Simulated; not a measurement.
**Optical response of a layer of SrSn2N2 (model structure)**

A sheet has no bulk dielectric constant, so the results for SrSn2N2 (model structure) are given per area. The structure is a model built here, which may or may not match a known phase.

Program: an electronic-structure code. Level of theory: DFT, PBE, plane-wave PAW, default files, scalar-relativistic, independent-particle optical response without local fields. Results are calculated unless marked as measured.

Most raw output is cut from this account.

**1. Set-up**

The cell holds 5 atoms: 2 Sn, 1 Sr and 2 N. Cell: a = 3.511 Å, b = 3.511 Å, c = 35.182 Å, α = 90.0°, β = 90.0°, γ = 120.0°. All Pb replaced by Sn in a single layer of SrPb2N2. Vacuum lies along c. The height across the vacuum is the one that the program set for its solve, not the one typed.

**2. Relaxation**

Spectra hang on bond lengths, so the cell is first brought to its minimum.

This step: DFT, PBE, plane-wave PAW, default files, scalar-relativistic, relaxation.

File input.yaml:

```yaml
crystal:
  lattice:
    - [3.51066548, 0.0, 0.0]
    - [-1.75533275, 3.04032549, 0.0]
    - [0.0, 0.0, 21.80736046]
  atoms:
    - { symbol: Sn, position: [0.0, 0.0, 0.36951588] }
    - { symbol: Sn, position: [0.33333333, 0.66666667, 0.63048412] }
    - { symbol: Sr, position: [0.66666667, 0.33333333, 0.5] }
    - { symbol: "N", position: [0.0, 0.0, 0.57345175] }
    - { symbol: "N", position: [0.33333333, 0.66666667, 0.42654825] }
  periodic: [true, true, false]
kpoints:
  mp_grid: { grid: [9, 9, 1] }
scf:
  occupations: { method: fermi_dirac, width: 0.05 }
hamiltonian:
  xc: pbe
  pseudopotentials: { kind: paw }
output:
  forces: true
  stress: true
relax:
  f_tol: 0.02
  max_steps: 50
  cell: {}
```

On the command line:

```bash
> dft run input.yaml --threads 4 --pin off --max-ram 8192MiB --backend cpu --events-out ev --progress --plain --runs-dir out
```

It took 15 s on 4 threads of Arm Neoverse V2, shared host; peak memory 0.72 GiB.

With the open boundary the program solves in a cell lengthened to 35.2 Å along the normal; volumes below are of that cell.

Relaxation path:

```
step  energy less that of the first step (eV)  largest force component (eV/Å)  volume (Å³)
   1                                   0.0000                          0.4135       375.52
   2                                   0.0313                          0.5737       366.00
   3                                  -0.0397                          0.2971       366.85
   4                                  -0.0474                          0.0544       367.84
   5                                  -0.0481                          0.0012       366.95
   6                                  -0.0480                          0.0012       367.30
  7*                                  -0.0454                          0.0005       367.30
```

Relaxation steps marked * repeat the geometry before them on a plane-wave basis chosen anew for their cell, so energy and pressure can jump there. Relaxation step 2 was tried and not accepted.

Forces are held to the 12 operations that the run works with; a distortion that breaks them can't arise in this run.

```csv
cell as run,before,after,change
a (Å),3.511,3.472,-1.1 %
b (Å),3.511,3.472,-1.1 %
```

The atoms that moved most (Å, along periodic axes as changes of fractional coordinates times the final cell, across vacuum about the mean position):

| atom | dx | dy | dz | length |
| --- | --- | --- | --- | --- |
| N4 | 0.000 | 0.000 | 0.082 | 0.082 |
| N5 | 0.000 | 0.000 | -0.082 | 0.082 |
| Sn1 | 0.000 | 0.000 | -0.073 | 0.073 |
| Sn2 | 0.000 | 0.000 | 0.073 | 0.073 |

Final coordinates:

```xyz
5
Lattice="3.4720 0.0000 0.0000 -1.7360 3.0069 0.0000 0.0000 0.0000 35.1821" Properties=species:S:1:pos:R:3
Sn    0.0000    0.0000    7.9851
Sn    0.0000    2.0046   13.8222
Sr    1.7360    1.0023   10.9037
N     0.0000    0.0000   12.5878
N     0.0000    2.0046    9.2195
```

The relaxation ends with a largest force component of 5.3e-4 eV/Å.

**3. Ground state and bands**

The self-consistent density comes first; it also tells whether there is a gap, which decides the occupations and the need for a Drude term.

This step: DFT, PBE, plane-wave PAW, default files, scalar-relativistic, ground state.

The cell differs from the one that the last finished run ended in (c 35.182 → 20.840 Å).

File input.yaml:

```yaml
crystal:
  lattice:
    - [3.4720377489, 5.7e-09, 0.0]
    - [-1.7360188794, 3.0068728906, 0.0]
    - [0.0, 0.0, 20.84]
  atoms:
    - { symbol: Sn, position: [0.0, 0.0, 0.3599535614] }
    - { symbol: Sn, position: [0.3333333333, 0.6666666667, 0.6400464386] }
    - { symbol: Sr, position: [0.6666666667, 0.3333333333, 0.5] }
    - { symbol: "N", position: [0.0, 0.0, 0.5808130106] }
    - { symbol: "N", position: [0.3333333333, 0.6666666667, 0.4191869894] }
kpoints:
  mp_grid: { grid: [9, 9, 1] }
  band_path:
    path:
      - [0.0, 0.0, 0.0]
      - [0.5, 0.0, 0.0]
      - [0.33333333, 0.33333333, 0.0]
      - [0.0, 0.0, 0.0]
    npoints: 20
scf:
  occupations: { method: fermi_dirac, width: 0.05 }
  n_extra_bands: 9
hamiltonian:
  xc: pbe
  pseudopotentials: { kind: paw }
output:
  forces: true
  stress: true
  populations: true
  write_bands: true
```

Elapsed: 4.2 s, on 4 threads; peak memory 0.59 GiB.

Read-outs, printed or worked out from the files:

```
free energy                  : -16361.5167 eV
Fermi energy                 : 2.031 eV
gap by band count            : 1.897 eV
electrons                    : 48
symmetry operations          : 12
gap on the k-mesh            : 1.897 eV
gap on the path              : 1.773 eV
least direct gap on the path : 1.783 eV
```

There is a gap, 1.77 eV on the path, so no carriers' term is needed.

Electronic bands along the path, in eV, zero at the Fermi level; v1 is the highest filled band, c1 the lowest empty one:

```
  point     v4     v3     v2     v1    c1    c2    c3    c4
      Γ  -2.04  -1.58  -1.58  -0.97  0.93  1.50  3.17  4.14
halfway  -2.41  -2.07  -1.52  -1.11  2.12  2.56  3.26  3.35
      M  -2.86  -2.41  -1.70  -0.98  0.80  1.16  2.04  4.37
halfway  -3.30  -2.79  -1.38  -1.07  1.39  1.45  2.68  4.04
      K  -3.11  -3.11  -1.11  -1.11  1.63  1.87  2.94  2.94
halfway  -2.75  -2.52  -1.28  -1.23  2.73  2.88  3.29  3.41
      Γ  -2.04  -1.58  -1.58  -0.97  0.93  1.50  3.17  4.14
```

**4. Spectrum**

The spectrum is a sum over vertical transitions between filled and empty bands at the fixed density, so many empty bands are needed.

This step: DFT, PBE, plane-wave PAW, default files, scalar-relativistic, independent-particle optical response without local fields.

input.yaml, the sections that differ from step 3:

```yaml
kpoints:
  mp_grid: { grid: [9, 9, 1] }
scf:
  occupations: { method: fixed }
output:
  optics:
    e_range: [0, 15]
    de: 0.05
    sigma: 0.15
    nscf_kmesh: { grid: [12, 12, 1] }
    bands: { spectra_wanted_up_to: 15 }
# crystal, hamiltonian: as in step 3
```

Wall time 24 s (4 threads); peak memory 1.2 GiB.

Numbers from this step:

```
static polarisability along x                         : 7.363 Å
onset (0.5 % absorbance, or the direct gap if higher) : 1.783 eV
strongest absorbance peak                             : 4.164 eV
peak absorbance                                       : 26.73 %
least direct gap on the mesh                          : 1.783 eV
bands summed                                          : 78
spectra valid up to                                   : 21.55 eV
program's estimate of the k-sum error in Im epsilon   : 0.14 %
electrons in the f-sum                                : 27.83
```

The absorbance of the free sheet, E ∥ x or y has structure finer than the step of the table below, so its rows give means over 0.5 eV, whole bins alone (the curve runs from 0 to 15 eV). Peaks (eV: height): 2.80: 24.5, 4.15: 26.7, 4.95: 23.2, 7.05: 17.3.

Table of absorbance of the free sheet, E ∥ x or y by photon energy; means over each step:

```csv
photon energy (eV),"absorbance of the free sheet, E ∥ x or y (%)"
1.0,0
1.5,0.135
2.0,2.34
2.5,10.6
3.0,18.3
3.5,15.3
4.0,22.3
4.5,21.4
5.0,21.9
5.5,14.7
6.0,12.9
6.5,16.2
7.0,16.3
7.5,11.6
8.0,8.70
8.5,9.76
9.0,9.04
9.5,8.17
10.0,5.33
10.5,4.89
11.0,4.58
11.5,5.49
12.0,5.26
12.5,4.20
13.0,4.14
13.5,3.88
14.0,4.25
14.5,5.07
```

The Im polarisability per area, E ∥ x or y has structure finer than the step of the table below, so its rows give means over 0.5 eV, whole bins alone (the curve runs from 0 to 15 eV). Peaks (eV: height): 2.80: 18.9, 4.15: 14.3.

The Im polarisability per area, E ∥ x or y by photon energy; means over each step:

| photon energy (eV) | Im polarisability per area, E ∥ x or y (Å) |
| --- | --- |
| 1.0 | 0 |
| 1.5 | 0.126 |
| 2.0 | 1.87 |
| 2.5 | 7.78 |
| 3.0 | 12.3 |
| 3.5 | 8.17 |
| 4.0 | 11.6 |
| 4.5 | 9.76 |
| 5.0 | 9.01 |
| 5.5 | 5.03 |
| 6.0 | 3.89 |
| 6.5 | 4.74 |
| 7.0 | 4.43 |
| 7.5 | 2.78 |
| 8.0 | 1.88 |
| 8.5 | 2.01 |
| 9.0 | 1.74 |
| 9.5 | 1.48 |
| 10.0 | 0.889 |
| 10.5 | 0.772 |
| 11.0 | 0.687 |
| 11.5 | 0.795 |
| 12.0 | 0.728 |
| 12.5 | 0.552 |
| 13.0 | 0.523 |
| 13.5 | 0.470 |
| 14.0 | 0.499 |
| 14.5 | 0.579 |

The Re polarisability per area, E ∥ x or y by photon energy:

| photon energy (eV) | Re polarisability per area, E ∥ x or y (Å) |
| --- | --- |
| 0.0 | 7.36 |
| 0.5 | 7.52 |
| 1.0 | 8.04 |
| 1.5 | 9.38 |
| 2.0 | 11.2 |
| 2.5 | 16.2 |
| 3.0 | 1.45 |
| 3.5 | 5.01 |
| 4.0 | 6.27 |
| 4.5 | -1.30 |
| 5.0 | -2.53 |
| 5.5 | -3.45 |
| 6.0 | -1.73 |
| 6.5 | -1.83 |
| 7.0 | -2.22 |
| 7.5 | -2.95 |
| 8.0 | -2.29 |
| 8.5 | -1.88 |
| 9.0 | -1.85 |
| 9.5 | -2.01 |
| 10.0 | -1.63 |
| 10.5 | -1.35 |
| 11.0 | -1.04 |
| 11.5 | -0.901 |
| 12.0 | -0.916 |
| 12.5 | -0.818 |
| 13.0 | -0.751 |
| 13.5 | -0.566 |
| 14.0 | -0.424 |
| 14.5 | -0.390 |
| 15.0 | -0.516 |

**5. Static response with local fields**

A static field by perturbation theory: the induced potential is included, and the Born charges come with it.

This step: DFT, PBE, plane-wave PAW, default files, scalar-relativistic, static field response by perturbation theory with local fields.

input.yaml, the sections that differ from step 4:

```yaml
crystal:
  lattice:
    - [3.4720377489, 5.7e-09, 0.0]
    - [-1.7360188794, 3.0068728906, 0.0]
    - [0.0, 0.0, 20.84]
  atoms:
    - { symbol: Sn, position: [0.0, 0.0, 0.3599535614] }
    - { symbol: Sn, position: [0.3333333333, 0.6666666667, 0.6400464386] }
    - { symbol: Sr, position: [0.6666666667, 0.3333333333, 0.5] }
    - { symbol: "N", position: [0.0, 0.0, 0.5808130106] }
    - { symbol: "N", position: [0.3333333333, 0.6666666667, 0.4191869894] }
  periodic: [true, true, false]
dielectric: {}
# kpoints, scf, hamiltonian: as in step 4
# output: removed
```

Run time: 76 s. Hardware: 4 threads; peak memory 1.8 GiB.

This step gave:

| Item | Value |
| --- | --- |
| static polarisability along x | 6.882 Å |

Polarisability per area with local fields (Å):

```
6.88 0.00 0.00
0.00 6.88 0.00
0.00 0.00 0.66
```

Diagonal elements. Born, by row:

```
atom  Z*xx (e)  Z*yy (e)  Z*zz (e)
 Sn1     2.584     2.584     0.176
 Sn2     2.584     2.584     0.176
 Sr3     2.105     2.105     0.414
  N4    -3.637    -3.637    -0.383
  N5    -3.637    -3.637    -0.383
```

The principal values of the polarisability per area with local fields are 0.66, 6.88 and 6.88 Å.

**6. Summary of results**

| Property | Result |
| --- | --- |
| gap on the path | 1.77 eV |
| least direct gap on the path | 1.78 eV |
| static polarisability along x | 7.36 Å |
| onset (0.5 % absorbance, or the direct gap if higher) | 1.78 eV |
| strongest absorbance peak | 4.16 eV |
| peak absorbance | 26.7 % |
| static polarisability along x (static response with local fields) | 6.88 Å |

At this level (PBE, independent particles) the SrSn2N2 sheet has a static in-plane polarisability of 7.36 Å (6.88 Å with local fields) and absorbs 3.8 % of green light at normal incidence. The gap on the path, 1.77 eV, is indirect by a hair: the least direct gap lies 10 meV higher. Lines 0.15 eV wide carry a tail of absorption under the direct gap, past the threshold already at 1.70 eV. In the base run the highest peak of the absorbance is 26.7 % of normally incident light, at 4.16 eV (E ∥ x, up to 15 eV). With local fields and the functional's kernel the static response is 6.88 against 7.36 for independent particles (-7 %). In the base spectrum excitons and phonon-assisted transitions are missing, and so are local fields; PBE gaps are as a rule too small, which pulls the onset down and the polarisability up. In the base run ε includes the program's bounded estimate of what the bands above those summed add. Spin-orbit coupling is left out although heavy atoms are present. In the base run the cell is 20.8 Å high, and the in-plane polarisability is (ε − 1) times that height over 4π; a run in another cell uses its own height.

[Logs are printed without paths, hosts, clocks, repeated set-up lines and the standing remarks that a program may print on its own settings, such as how far it seeks lower states.]

[Hosts, paths, dates, database ids (printed as entryN), source tags and the programs' standing remarks are cut or masked in the printed files.]
